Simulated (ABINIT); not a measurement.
# A GW chain in ABINIT: TlBr (Pm-3m), part 2 of 3

How does a plane-wave GW calculation on TlBr (Pm-3m) run from the first input to the gap?

ABINIT 10.8.3; PBE and many-body steps on it, plane waves. Known limits of the many-body steps: not at the basis limit; screening head approximate; coarse k mesh.

So far. Step 2 (Ground state): The gap is indirect, with the least direct gap 0.40 eV higher.

### Step 3. Bands along the symmetry lines

Level of this step: DFT, PBE with spin-orbit coupling, plane waves, norm-conserving pseudopotentials (ABINIT).

The cheap functional maps the bands first; the places of the edges decide which points the dearer methods must see.

Contents of run.abi:

```
acell 3*1.0 Angstrom
rprim 
  3.980000000000 0.000000000000 0.000000000000
  0.000000000000 3.980000000000 0.000000000000
  0.000000000000 0.000000000000 3.980000000000
ntypat 2
znucl 81 35
natom 2
typat 1 2
xred 
  0.000000000000 0.000000000000 0.000000000000
  0.500000000000 0.500000000000 0.500000000000
pp_dirpath "pseudos"
pseudos "Tl.upf, Br.upf"
ecut 34
nspinor 2
iscf -2
irdden 1
kptopt 0
nkpt 26
kpt 
  0.00000000 0.00000000 0.00000000
  0.00000000 0.12500000 0.00000000
  0.00000000 0.25000000 0.00000000
  0.00000000 0.37500000 0.00000000
  0.00000000 0.50000000 0.00000000
  0.12500000 0.50000000 0.00000000
  0.25000000 0.50000000 0.00000000
  0.37500000 0.50000000 0.00000000
  0.50000000 0.50000000 0.00000000
  0.37500000 0.37500000 0.00000000
  0.25000000 0.25000000 0.00000000
  0.12500000 0.12500000 0.00000000
  0.00000000 0.00000000 0.00000000
  0.12500000 0.12500000 0.12500000
  0.25000000 0.25000000 0.25000000
  0.37500000 0.37500000 0.37500000
  0.50000000 0.50000000 0.50000000
  0.37500000 0.50000000 0.37500000
  0.25000000 0.50000000 0.25000000
  0.12500000 0.50000000 0.12500000
  0.00000000 0.50000000 0.00000000
  0.50000000 0.50000000 0.50000000
  0.50000000 0.50000000 0.37500000
  0.50000000 0.50000000 0.25000000
  0.50000000 0.50000000 0.12500000
  0.50000000 0.50000000 0.00000000
istwfk *1
nband 54
nbdbuf 6
tolwfr 1e-08
nstep 40
prtwf 0
prtvol 0
indata_prefix "in"
outdata_prefix "out"
tmpdata_prefix "tmp"
```

Command:

```sh
$ OMP_NUM_THREADS=1 mpirun -n 8 abinit run.abi > log
```

Numbers of over 12 decimals in the logs are rounded to 6 here.

Output:

```text
.Version 10.8.3 of ABINIT. v10.8.2 released Aug 2026.

 Symmetries : space group Pm -3 m (#221); Bravais cP (primitive cubic)
[... echo of the input left out ...]
== DATASET  1 ==================================================================
-   mpi_nproc: 8, omp_nthreads: 1 (-1 if OMP is not activated)

--- !DatasetInfo
iteration_state: {dtset: 1, }
dimensions: {natom: 2, nkpt: 26, mband: 54, nsppol: 1, nspinor: 2, nspden: 1, mpw: 4068, }
cutoff_energies: {ecut:  34.0, pawecutdg:  -1.0, }
electrons: {nelect:   3.80000000E+01, charge:   0.00000000E+00, occopt:   1.00000000E+00, tsmear:   1.00000000E-02, }

 Real(R)+Recip(G) space primitive vectors, cartesian coordinates (Bohr,Bohr^-1):
 R(1)=  7.5211100  0.0000000  0.0000000  G(1)=  0.1329591  0.0000000  0.0000000
 R(2)=  0.0000000  7.5211100  0.0000000  G(2)=  0.0000000  0.1329591  0.0000000
 R(3)=  0.0000000  0.0000000  7.5211100  G(3)=  0.0000000  0.0000000  0.1329591
 Unit cell volume ucvol=  4.2544735E+02 bohr^3
 Angles (23,13,12)=  9.00000000E+01  9.00000000E+01  9.00000000E+01 degrees

 getcut: wavevector=  0.0000  0.0000  0.0000  ngfft=  40  40  40
         ecut(hartree)=     34.000   => boxcut(ratio)=   2.02616

--- Pseudopotential description ------------------------------------------------
- Tl Generated using ONCVPSP code by D. R. Hamann
- 81.00000  21.00000  180507                  znucl, zion, pspdat
12 -101130 2 -1 2130                          pspcod,pspxc,lmax,lloc,mmax
     nproj     2     4     4     0
     spin-orbit psp
        nprojso     4     4     0
  pspatm : epsatm=   25.89585144
         --- l  ekb(1:nproj) -->
             0    1.953713   16.513386
             1    7.636031    1.323770    0.007350    0.002786
             2    3.910244    0.556719    0.001370    0.000086
  spin-orbit 1    1.448340   -0.382073    0.091366   -0.016378
  spin-orbit 2    0.176669   -0.062355    0.016968   -0.000612
 pspatm: atomic psp has been read  and splines computed

- Br Generated using ONCVPSP code by D. R. Hamann
- 35.00000  17.00000  180506                  znucl, zion, pspdat
12 -101130 2 -1 1110                          pspcod,pspxc,lmax,lloc,mmax
     nproj     2     3     2     0
     spin-orbit psp
        nprojso     4     3     0
  pspatm : epsatm=   32.01374315
         --- l  ekb(1:nproj) -->
             0    0.885446    8.479379
             1    5.494348    0.996687    0.011796
             2   -9.088878   -4.053638
  spin-orbit 1    0.454428   -0.253788    0.061449   -0.000653
  spin-orbit 2    0.018228    0.011893   -0.000059
 pspatm: atomic psp has been read  and splines computed

--------------------------------------------------------------------------------

================================================================================
 prteigrs : about to open file out_EIG
 Non-SCF case, kpt    1 (  0.00000  0.00000  0.00000), residuals and eigenvalues=
[...]
Non-SCF case, kpt    2 (  0.00000  0.12500  0.00000), residuals and eigenvalues=
[...]
Non-SCF case, kpt    3 (  0.00000  0.25000  0.00000), residuals and eigenvalues=
[...]
Non-SCF case, kpt   25 (  0.50000  0.50000  0.12500), residuals and eigenvalues=
[...]
Non-SCF case, kpt   26 (  0.50000  0.50000  0.00000), residuals and eigenvalues=
[...]
--- !ResultsGS
iteration_state: {dtset: 1, }
comment   : Summary of ground state results
lattice_vectors:
- [  7.5211100,   0.0000000,   0.0000000, ]
- [  0.0000000,   7.5211100,   0.0000000, ]
- [  0.0000000,   0.0000000,   7.5211100, ]
lattice_lengths: [   7.52111,    7.52111,    7.52111, ]
lattice_angles: [ 90.000,  90.000,  90.000, ] # degrees, (23, 13, 12)
lattice_volume:   4.2544735E+02
convergence: {deltae:  0.000E+00, res2:  0.000E+00, residm:  9.994E-09, diffor:  0.000E+00, }
etotal    :  -3.27298106E+02
entropy   :   0.00000000E+00
fermie    :   1.42286540E-01
cartesian_stress_tensor: null
pressure_GPa: null
xred      :
- [  0.0000E+00,   0.0000E+00,   0.0000E+00, Tl]
- [  5.0000E-01,   5.0000E-01,   5.0000E-01, Br]
cartesian_forces: null
force_length_stats: {min: null, max: null, mean: null, }

 Integrated electronic density in atomic spheres:
 ------------------------------------------------
 Atom  Sphere_radius  Integrated_density
    1        2.00000         17.32134534
    2        2.00000         14.18948829
================================================================================

 ----iterations are completed or convergence reached----

 Mean square residual over all n,k,spin=   52.387E-10; max=  99.943E-10
 reduced coordinates (array xred) for    2 atoms
       0.000000000000      0.000000000000      0.000000000000
       0.500000000000      0.500000000000      0.500000000000

 cartesian coordinates (angstrom) at end:
    1      0.000000     0.000000     0.000000
    2      1.990000     1.990000     1.990000
 length scales=  1.889726125908  1.889726125908  1.889726125908 bohr
              =  1.000000000000  1.000000000000  1.000000000000 angstroms
 prteigrs : about to open file out_EIG
 Eigenvalues (hartree) for nkpt=  26  k points:
 kpt#   1, nband= 54, wtk=  1.00000, kpt=  0.0000  0.0000  0.0000 (reduced coord)
[...]
kpt#   2, nband= 54, wtk=  1.00000, kpt=  0.0000  0.1250  0.0000 (reduced coord)
[...]
kpt#   3, nband= 54, wtk=  1.00000, kpt=  0.0000  0.2500  0.0000 (reduced coord)
[...]
kpt#  25, nband= 54, wtk=  1.00000, kpt=  0.5000  0.5000  0.1250 (reduced coord)
[...]
0.54501    0.54501    0.58137    0.58137    0.68099    0.68188
 kpt#  26, nband= 54, wtk=  1.00000, kpt=  0.5000  0.5000  0.0000 (reduced coord)
[...]
0.03016    0.03016    0.03323    0.03323    0.11403    0.11403    0.29612    0.29612
   0.32978    0.32978    0.41460    0.41460    0.42401    0.42401    0.52029    0.52029
   0.52795    0.52795    0.52911    0.52911    0.66710    0.66921

== END DATASET(S) ==============================================================
================================================================================

 -outvars: echo values of variables after computation  --------
            nband          54
             nkpt          26
          spgroup         221
 [... the other variables as echoed above ...]

 Calculation completed.
```

It took 67 s on 8 MPI ranks of Arm Neoverse N1, shared host; peak memory 0.69 GiB; 8.9 min of CPU time.

This step gave:

| Quantity | Value |
| --- | --- |
| gap | 1.240 eV |
| k of the valence top | 0, 0.5, 0 |
| k of the conduction bottom | 0.5, 0.5, 0.5 |
| least direct gap | 1.642 eV |

The gap is 1.240 eV, as in the run before at this level.

Electronic bands along the path, in eV, zero at the top of the highest filled band:

| point | band 35 | band 36 | band 37 | band 38 | band 39 | band 40 | band 41 | band 42 |
| --- | --- | --- | --- | --- | --- | --- | --- | --- |
| Γ | -1.18 | -1.18 | -1.18 | -1.18 | 5.63 | 5.63 | 6.99 | 6.99 |
| halfway | -0.95 | -0.95 | -0.86 | -0.86 | 3.73 | 3.73 | 5.90 | 5.90 |
| X | -0.68 | -0.68 | 0.00 | 0.00 | 1.64 | 1.64 | 5.14 | 5.14 |
| halfway | -1.21 | -1.21 | -0.77 | -0.77 | 3.13 | 3.13 | 4.92 | 4.92 |
| M | -2.97 | -2.97 | -0.77 | -0.77 | 4.19 | 4.19 | 5.10 | 5.10 |
| halfway | -0.99 | -0.99 | -0.38 | -0.38 | 3.30 | 3.30 | 5.24 | 5.24 |
| Γ | -1.18 | -1.18 | -1.18 | -1.18 | 5.63 | 5.63 | 6.99 | 6.99 |
| halfway | -1.75 | -1.75 | -0.61 | -0.61 | 3.58 | 3.58 | 4.79 | 4.79 |
| R | -1.85 | -1.85 | -1.85 | -1.85 | 1.24 | 1.24 | 2.43 | 2.43 |
| halfway | -1.55 | -1.55 | -1.34 | -1.34 | 2.91 | 2.91 | 3.85 | 3.85 |
| X | -0.68 | -0.68 | 0.00 | 0.00 | 1.64 | 1.64 | 5.14 | 5.14 |
| jump to R | -1.85 | -1.85 | -1.85 | -1.85 | 1.24 | 1.24 | 2.43 | 2.43 |
| halfway | -2.50 | -2.50 | -1.41 | -1.41 | 2.70 | 2.70 | 3.66 | 3.66 |
| M | -2.97 | -2.97 | -0.77 | -0.77 | 4.19 | 4.19 | 5.10 | 5.10 |

### Step 4. Empty states on the mesh, 4×4×4 mesh, 310 bands

The sums over transitions need many empty states on a uniform mesh; this step solves for them.

Contents of run.abi:

```
acell 3*1.0 Angstrom
rprim 
  3.980000000000 0.000000000000 0.000000000000
  0.000000000000 3.980000000000 0.000000000000
  0.000000000000 0.000000000000 3.980000000000
ntypat 2
znucl 81 35
natom 2
typat 1 2
xred 
  0.000000000000 0.000000000000 0.000000000000
  0.500000000000 0.500000000000 0.500000000000
pp_dirpath "pseudos"
pseudos "Tl.upf, Br.upf"
ecut 34
nspinor 2
ngkpt 4 4 4
nshiftk 1
shiftk 0 0 0
kptopt 1
chksymbreak 0
iscf -2
irdden 1
istwfk *1
nband 310
nbdbuf 28
tolwfr 1e-09
nstep 60
prtvol 0
indata_prefix "in"
outdata_prefix "out"
tmpdata_prefix "tmp"
```

Output:

```text
.Version 10.8.3 of ABINIT. v10.8.2 released Aug 2026.

 Symmetries : space group Pm -3 m (#221); Bravais cP (primitive cubic)
[... echo of the input left out ...]
== DATASET  1 ==================================================================
-   mpi_nproc: 8, omp_nthreads: 1 (-1 if OMP is not activated)
-    --> not optimal distribution: autoparal keyword recommended in input file <--

--- !DatasetInfo
iteration_state: {dtset: 1, }
dimensions: {natom: 2, nkpt: 10, mband: 310, nsppol: 1, nspinor: 2, nspden: 1, mpw: 4068, }
cutoff_energies: {ecut:  34.0, pawecutdg:  -1.0, }
electrons: {nelect:   3.80000000E+01, charge:   0.00000000E+00, occopt:   1.00000000E+00, tsmear:   1.00000000E-02, }

 Real(R)+Recip(G) space primitive vectors, cartesian coordinates (Bohr,Bohr^-1):
 R(1)=  7.5211100  0.0000000  0.0000000  G(1)=  0.1329591  0.0000000  0.0000000
 R(2)=  0.0000000  7.5211100  0.0000000  G(2)=  0.0000000  0.1329591  0.0000000
 R(3)=  0.0000000  0.0000000  7.5211100  G(3)=  0.0000000  0.0000000  0.1329591
 Unit cell volume ucvol=  4.2544735E+02 bohr^3
 Angles (23,13,12)=  9.00000000E+01  9.00000000E+01  9.00000000E+01 degrees

 getcut: wavevector=  0.0000  0.0000  0.0000  ngfft=  40  40  40
         ecut(hartree)=     34.000   => boxcut(ratio)=   2.02616

--- Pseudopotential description ------------------------------------------------
- Tl Generated using ONCVPSP code by D. R. Hamann
- 81.00000  21.00000  180507                  znucl, zion, pspdat
12 -101130 2 -1 2130                          pspcod,pspxc,lmax,lloc,mmax
     nproj     2     4     4     0
     spin-orbit psp
        nprojso     4     4     0
  pspatm : epsatm=   25.89585144
         --- l  ekb(1:nproj) -->
             0    1.953713   16.513386
             1    7.636031    1.323770    0.007350    0.002786
             2    3.910244    0.556719    0.001370    0.000086
  spin-orbit 1    1.448340   -0.382073    0.091366   -0.016378
  spin-orbit 2    0.176669   -0.062355    0.016968   -0.000612
 pspatm: atomic psp has been read  and splines computed

- Br Generated using ONCVPSP code by D. R. Hamann
- 35.00000  17.00000  180506                  znucl, zion, pspdat
12 -101130 2 -1 1110                          pspcod,pspxc,lmax,lloc,mmax
     nproj     2     3     2     0
     spin-orbit psp
        nprojso     4     3     0
  pspatm : epsatm=   32.01374315
         --- l  ekb(1:nproj) -->
             0    0.885446    8.479379
             1    5.494348    0.996687    0.011796
             2   -9.088878   -4.053638
  spin-orbit 1    0.454428   -0.253788    0.061449   -0.000653
  spin-orbit 2    0.018228    0.011893   -0.000059
 pspatm: atomic psp has been read  and splines computed

--------------------------------------------------------------------------------

================================================================================
 prteigrs : about to open file out_EIG
 Non-SCF case, kpt    1 (  0.00000  0.00000  0.00000), residuals and eigenvalues=
  3.53E-10  7.60E-10  5.91E-10  6.67E-10  3.73E-10  6.07E-10  6.35E-10  8.68E-10
  1.95E-10  2.64E-10  1.66E-10  2.15E-10  1.74E-10  3.10E-10  2.12E-10  2.48E-10
  1.87E-10  2.20E-10  7.51E-11  7.66E-10  2.73E-10  3.44E-10  3.77E-10  4.66E-10
[...]
2.51E-04  4.02E-04  3.00E-04  4.90E-04  9.12E-04  1.11E-03
 -4.4552E+00 -4.4552E+00 -2.9942E+00 -2.9942E+00 -2.2515E+00 -2.2515E+00
 -2.2515E+00 -2.2515E+00 -2.0687E+00 -2.0687E+00 -2.0687E+00 -2.0687E+00
[...]
3.4630E+00  3.4636E+00  3.4644E+00  3.4663E+00  3.4674E+00  3.4690E+00
  3.4709E+00  3.4715E+00  3.4742E+00  3.4761E+00
 prteigrs : prtvol=0 or 1, do not print more k-points.

--- !ResultsGS
iteration_state: {dtset: 1, }
comment   : Summary of ground state results
lattice_vectors:
- [  7.5211100,   0.0000000,   0.0000000, ]
- [  0.0000000,   7.5211100,   0.0000000, ]
- [  0.0000000,   0.0000000,   7.5211100, ]
lattice_lengths: [   7.52111,    7.52111,    7.52111, ]
lattice_angles: [ 90.000,  90.000,  90.000, ] # degrees, (23, 13, 12)
lattice_volume:   4.2544735E+02
convergence: {deltae:  0.000E+00, res2:  0.000E+00, residm:  9.988E-10, diffor:  0.000E+00, }
etotal    :  -3.27298106E+02
entropy   :   0.00000000E+00
fermie    :   1.42286540E-01
cartesian_stress_tensor: null
pressure_GPa: null
xred      :
- [  0.0000E+00,   0.0000E+00,   0.0000E+00, Tl]
- [  5.0000E-01,   5.0000E-01,   5.0000E-01, Br]
cartesian_forces: null
force_length_stats: {min: null, max: null, mean: null, }

 Integrated electronic density in atomic spheres:
 ------------------------------------------------
 Atom  Sphere_radius  Integrated_density
    1        2.00000         17.32134534
    2        2.00000         14.18948829
================================================================================

 ----iterations are completed or convergence reached----

 Mean square residual over all n,k,spin=   40.954E-11; max=  99.880E-11
 reduced coordinates (array xred) for    2 atoms
       0.000000000000      0.000000000000      0.000000000000
       0.500000000000      0.500000000000      0.500000000000

 cartesian coordinates (angstrom) at end:
    1      0.000000     0.000000     0.000000
    2      1.990000     1.990000     1.990000
 length scales=  1.889726125908  1.889726125908  1.889726125908 bohr
              =  1.000000000000  1.000000000000  1.000000000000 angstroms
 prteigrs : about to open file out_EIG
 Eigenvalues (hartree) for nkpt=  10  k points:
 kpt#   1, nband=310, wtk=  0.01563, kpt=  0.0000  0.0000  0.0000 (reduced coord)
[...]
3.25176    3.25176    3.26503    3.26503    3.31400    3.31400    3.43474    3.43493
   3.43518    3.43563    3.43867    3.43944    3.46301    3.46364    3.46435    3.46635
   3.46744    3.46904    3.47092    3.47155    3.47421    3.47605
 prteigrs : prtvol=0 or 1, do not print more k-points.

== END DATASET(S) ==============================================================
================================================================================

 -outvars: echo values of variables after computation  --------
            nband         310
             nkpt          10
          spgroup         221
 [... the other variables as echoed above ...]

 Calculation completed.
```

Elapsed: 8.2 min, on 8 MPI ranks; peak memory 0.98 GiB.

Numbers from this step:

| Item | Value |
| --- | --- |
| gap | 1.240 eV |
| k of the valence top | 0.5, 0, 0 |
| k of the conduction bottom | 0.5, 0.5, 0.5 |
| least direct gap | 1.642 eV |
| k points computed | 10 |
| lowest point of the top converged band, above the valence top | 79.6918 eV |

On this mesh the gap is 1.240 eV.

### Step 5. Screening, 4×4×4 mesh, 282 bands, screening to 149.7 eV

The RPA dielectric matrix is built and inverted for each q.

This step: RPA screening on PBE with spin-orbit coupling, plane waves, norm-conserving pseudopotentials.

Changes to run.abi since step 4:

```diff
@@ -21,10 +21,11 @@
 chksymbreak 0
-iscf -2
-irdden 1
 istwfk *1
-nband 310
-nbdbuf 28
-tolwfr 1e-09
-nstep 60
-prtvol 0
+occopt 1
+irdwfk 1
+optdriver 3
+nband 282
+ecuteps 5.5
+inclvkb 0
+awtr 1
+symchi 1
 indata_prefix "in"
```

Output:

```text
.Version 10.8.3 of ABINIT. v10.8.2 released Aug 2026.

 Symmetries : space group Pm -3 m (#221); Bravais cP (primitive cubic)
[... echo of the input left out ...]
== DATASET  1 ==================================================================
-   mpi_nproc: 8, omp_nthreads: 1 (-1 if OMP is not activated)

--- !DatasetInfo
iteration_state: {dtset: 1, }
dimensions: {natom: 2, nkpt: 10, mband: 282, nsppol: 1, nspinor: 2, nspden: 1, mpw: 4068, }
cutoff_energies: {ecut:  34.0, pawecutdg:  -1.0, }
electrons: {nelect:   3.80000000E+01, charge:   0.00000000E+00, occopt:   1.00000000E+00, tsmear:   1.00000000E-02, }

 SCREENING: Calculation of the susceptibility and dielectric matrices

 Based on a program developped by R.W. Godby, V. Olevano, G. Onida, and L. Reining.
 Incorporated in ABINIT by V. Olevano, G.-M. Rignanese, and M. Torrent.
.Using double precision arithmetic ; gwpc =  8

[... cell and pseudopotentials left out ...]
--------------------------------------------------------------------------------

 ==== K-mesh for the wavefunctions ====
 Number of points in the irreducible wedge :    10
[... list of points left out ...]
 Together with 48 symmetry operations and time-reversal symmetry
 yields    64 points in the full Brillouin Zone.

 ==== Q-mesh for the screening function ====
 Number of points in the irreducible wedge :    10
[... list of points left out ...]
 Together with 48 symmetry operations and time-reversal symmetry
 yields    64 points in the full Brillouin Zone.

 setmesh: FFT mesh size selected  =    27x   27x   27
          total number of points  =        19683

 vcoul_init : cutoff-mode = AUXILIARY_FUNCTION
 q-points for optical limit:   1
     1)      0.000010    0.000020    0.000030

- screening: taking advantage of time-reversal symmetry
- Maximum band index for partially occupied states nbvw = 38
- Remaining bands to be divided among processors   nbcw = 244
- Number of bands treated by each node ~30

 Number of electrons calculated from density =   38.0000; Expected =   38.0000
 average of density, n =  0.089318
 r_s =    1.3878
 omega_plasma =   28.8287 [eV]

 calculating chi0 at frequencies [eV] :
  1    0.000000E+00    0.000000E+00
  2    0.000000E+00    2.882866E+01

--------------------------------------------------------------------------------
  q-point number  1        q = ( 0.000000, 0.000000, 0.000000) [r.l.u.]
--------------------------------------------------------------------------------
[... chi0 elements left out ...]
 For q-point:  0.000010 0.000020 0.000030
  dielectric constant =   6.9850
  dielectric constant without local fields =   8.0424

  Average fulfillment of the sum rule on Im[epsilon] for q-point    1 :     68.60  [%]
[... wings left out ...]
  q-point number  2        q = ( 0.250000, 0.000000, 0.000000) [r.l.u.]
--------------------------------------------------------------------------------
[... chi0 elements left out ...]
  Average fulfillment of the sum rule on Im[epsilon] for q-point    2 :     84.04  [%]

 [... 8 further q-points ...]
```

The job ended after 11 min (8 MPI ranks; peak memory 4.7 GiB; 84 min of CPU time).

This step gave:

```
ε∞ with local fields, on this mesh, along the program's q direction : 6.985
the same without local fields                                       : 8.042
plasma frequency                                                    : 28.83 eV
plane waves in the screening matrix                                 : 251
```

Local fields lower ε∞ by 13 %. On a Γ-centred mesh this coarse the value itself is usually too large, while a short band sum pulls it down.

[end of part 2 of 3]

[Paths, hosts, dates, memory and timing lines, banners, echoed tables and standing remarks are left out of the program output.]

[Logs are printed without paths, hosts, clocks, repeated set-up lines and the standing remarks that a program may print on its own settings, such as how far it seeks lower states.]

[Runs of the session that timed out or met a known fault of the program may be left out.]

[Hosts, paths, dates, database ids (printed as entryN), source tags and the programs' standing remarks are cut or masked in the printed files.]

[G0W0 gaps are taken among the corrected bands and points alone; a level outside them can change the order at an edge.]

[Where the unnamed code stands beside ABINIT at settings called matched, ABINIT's density can come from a denser mesh and the files from another edition; pairs whose starting gaps differed by over 0.03 eV were left out, so agreement reads better than it is.]
